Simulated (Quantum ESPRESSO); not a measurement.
## CsBr (Pm-3m): from Born charge to LO-TO splitting

Aim: work out the LO frequency and the static dielectric constant of CsBr (Pm-3m) from one linear-response run, then check them.

Program: Quantum ESPRESSO 7.5. Level of theory: DFT LDA, scalar-relativistic, plane waves, PseudoDojo norm-conserving pseudopotentials. Results are calculated unless marked as measured.

The database entry behind the starting cell differs from later determinations by our own check (0.1 to 0.3 % short, probably kX units), so it need not match the best structure at ambient conditions.

## 1. Set-up

It takes space group Pm-3m (No. 221, cubic). The conventional cell has a = 4.138 Å, b = 4.138 Å, c = 4.138 Å, α = 90.00°, β = 90.00°, γ = 90.00°. Cs has 8 Br at 3.58 Å nearest. Nearest to Br lie 8 Cs at 3.58 Å. Farther neighbours and most contacts between anions are not listed.

As a file:

```cif
data_structure
_symmetry_space_group_name_H-M 'P 1'
_symmetry_Int_Tables_number 1
_cell_length_a 4.1376
_cell_length_b 4.1376
_cell_length_c 4.1376
_cell_angle_alpha 90.000
_cell_angle_beta 90.000
_cell_angle_gamma 90.000
_cell_volume 70.84
loop_
_atom_site_label
_atom_site_type_symbol
_atom_site_fract_x
_atom_site_fract_y
_atom_site_fract_z
_atom_site_occupancy
Cs1 Cs 0.00000 0.00000 0.00000 1
Br2 Br 0.50000 0.50000 0.50000 1
```

This is the cell after its relaxation at this level of theory, not the database cell from which that began.

## 2. What the response run gave

A linear-response run on the relaxed cell, with the response to an electric field; only its zone-centre results are used. Cutoff 48 Ry, k mesh 6×6×6.

The log of the run:

```text
[banners, grids, parts of the stress and lines that vanish by symmetry left out]
Program PHONON v.7.5
     Reading xml data from directory:

[...]
Exchange-correlation= PW
                           (   1   4   0   0   0   0   0)
[...]
kinetic-energy cut-off    =      48.0000  Ry
     charge density cut-off    =     192.0000  Ry
     convergence threshold     =      1.0E-18
[...]
Exchange-correlation= PW
                           (   1   4   0   0   0   0   0)
[...]
q = (   0.0000000   0.0000000   0.0000000 )
     49 Sym.Ops. (with q -> -q+G )
     G cutoff =  297.3317  (  21559 G-vectors)     FFT grid: ( 36, 36, 36)
     number of k points=    20
[...]
Mode symmetry, O_h (m-3m)  point group:
[...]
Dielectric constant
[...]
End of electric fields calculation
          Dielectric constant in cartesian axis
          (       3.392103364       0.000000000       0.000000000 )
          (       0.000000000       3.392103364       0.000000000 )
          (       0.000000000       0.000000000       3.392103364 )
          Effective charges (d Force / dE) in cartesian axis without acoustic sum rule applied (asr)
           atom    1  Cs    Mean Z*:        1.33025
      Ex  (        1.33025        0.00000        0.00000 )
      Ey  (        0.00000        1.33025        0.00000 )
      Ez  (        0.00000        0.00000        1.33025 )
           atom    2  Br    Mean Z*:       -1.33474
      Ex  (       -1.33474        0.00000        0.00000 )
      Ey  (        0.00000       -1.33474        0.00000 )
      Ez  (        0.00000        0.00000       -1.33474 )
          Effective charges Sum: Mean:       -0.00449
[...]
Effective charges (d Force / dE) in cartesian axis with asr applied:
           atom    1  Cs    Mean Z*:        1.33250
[...]
atom    2  Br    Mean Z*:       -1.33250
[...]
Representation #   1 modes #   1   2   3
[...]
End of self-consistent calculation
     Convergence has been achieved
     Representation #   2 modes #   4   5   6
[...]
End of self-consistent calculation
     Convergence has been achieved
[...]
Dielectric constant in cartesian axis
          (       3.392103364       0.000000000       0.000000000 )
          (       0.000000000       3.392103364       0.000000000 )
          (       0.000000000       0.000000000       3.392103364 )
          Effective charges (d Force / dE) in cartesian axis without acoustic sum rule applied (asr)
           atom    1  Cs    Mean Z*:        1.33025
      Ex  (        1.33025        0.00000        0.00000 )
      Ey  (        0.00000        1.33025        0.00000 )
      Ez  (        0.00000        0.00000        1.33025 )
           atom    2  Br    Mean Z*:       -1.33474
      Ex  (       -1.33474        0.00000        0.00000 )
      Ey  (        0.00000       -1.33474        0.00000 )
      Ez  (        0.00000        0.00000       -1.33474 )
          Effective charges Sum: Mean:       -0.00449
[...]
Effective charges (d Force / dE) in cartesian axis with asr applied:
           atom    1  Cs    Mean Z*:        1.33250
[...]
atom    2  Br    Mean Z*:       -1.33250
[...]
q = (    0.000000000   0.000000000   0.000000000 )
[...]
freq (    1) =       0.013849 [THz] =       0.461944 [cm-1]
     freq (    2) =       0.013849 [THz] =       0.461944 [cm-1]
     freq (    3) =       0.013849 [THz] =       0.461944 [cm-1]
     freq (    4) =       2.449654 [THz] =      81.711666 [cm-1]
     freq (    5) =       2.449654 [THz] =      81.711666 [cm-1]
     freq (    6) =       2.449654 [THz] =      81.711666 [cm-1]
[...]
Mode symmetry, O_h (m-3m)  point group:
     freq (   1-   3) =          0.5  [cm-1]   --> T_1u G_15  G_4- I
     freq (   4-   6) =         81.7  [cm-1]   --> T_1u G_15  G_4- I

   JOB DONE.
```

```csv
quantity,value
cell volume Ω (Å³),70.836
mass of Cs (u),132.905
mass of Br (u),79.904
"Born charge of Cs, raw (e)",1.330
"Born charge of Br, raw (e)",-1.335
ε∞,3.392
ω(TO) after the sum rule (cm⁻¹),81.7
```

## 3. The calculation

The charges must sum to zero over the cell; taking off their mean, -0.002 e, leaves Z* = 1.332 e on Cs. In the polar mode Cs moves against Br, so the reduced mass is μ = 132.91 × 79.90 / 212.81 = 49.902 u.

A longitudinal wave builds up a field that adds to the restoring force: ω(LO)² = ω(TO)² + 4π Z*² / (μ Ω ε∞), in Hartree atomic units. With μ = 90966 electron masses and Ω = 478.02 bohr³ the second term is 1.5126e-07 Ha², or 7286 cm⁻² (1 Ha = 219474.6 cm⁻¹).

So ω(LO) = √(6677 + 7286) = 118.2 cm⁻¹, and by the Lyddane-Sachs-Teller relation ε₀ = ε∞ (ω(LO)/ω(TO))² = 7.09.

## 4. Check against the program

The analysis program adds the same non-analytic term to the full matrix, here for q along (1 0 0).

The log of the run:

```text
[banner, memory and clock lines left out]
Program DYNMAT v.7.5

     Reading Dynamical Matrix from file g.dyn
     ...Force constants read
     ...epsilon and Z* read

     Polarizability (A^3 units)
     multiply by 0.556369 for Clausius-Mossotti correction
        13.484134    0.000000    0.000000
         0.000000   13.484134    0.000000
         0.000000    0.000000   13.484134

     IR activities are in (D/A)^2/amu units

# mode   [cm-1]    [THz]      IR
    1     -0.00   -0.0000    0.0000
    2     -0.00   -0.0000    0.0000
    3      0.00    0.0000    0.0000
    4     81.71    2.4496    0.8209
    5     81.71    2.4496    0.8209
    6    118.17    3.5425    0.8209
```

ε₀ comes from the program's run without a direction of q.

```csv
quantity,by hand,program
ω(LO) (cm⁻¹),118.2,118.2
ε₀,7.09,7.09
```

## 5. Results

```yaml
to_mode: 81.71 cm⁻¹
lo_mode: 118.2 cm⁻¹
static_dielectric_constant: 7.094
```

What this shows: The LO mode of CsBr (Pm-3m) lies at 118 cm⁻¹, 36 cm⁻¹ above the TO mode; the formula meets the program within 0.1 cm⁻¹, as it must for a cubic crystal with one polar mode. ω(LO)² − ω(TO)² goes with Z*²/ε∞: an error of 5 % in ε∞ would move the LO mode by 1.5 cm⁻¹, and semilocal functionals tend to overestimate ε∞. These are harmonic values at zero temperature, at the volume of this functional, for the structure held cubic; stability elsewhere in the zone is no part of this calculation.

Wall times in the study that this comes from, which may hold more runs than are used here (LDA, CsBr, 2 atoms, k-mesh 6×6×6, cutoff 48 Ry), on shared hosts:

| program | run | hardware | runs | wall time |
| --- | --- | --- | --- | --- |
| Quantum ESPRESSO's pw.x | SCF | 4 MPI ranks of Intel Xeon 6975P-C (Granite Rapids) | 1 | 3.1 s |
| Quantum ESPRESSO's ph.x | phonons by linear response | 4 MPI ranks of Intel Xeon 6975P-C (Granite Rapids) | 1 | 23 s |
| Quantum ESPRESSO's dynmat.x | zone-centre modes, IR and Raman | 1 thread of Intel Xeon 6975P-C (Granite Rapids) | 2 | 0.64 to 0.66 s each |

Each time is that of one step. Some steps read the files of earlier runs, which need not all be listed here.

[Host names and launcher messages were left out of these logs when they were recorded.]

[Logs are printed without paths, hosts, clocks, repeated set-up lines and the standing remarks that a program may print on its own settings, such as how far it seeks lower states.]

[Hosts, paths, dates, database ids (printed as entryN), source tags and the programs' standing remarks are cut or masked in the printed files.]
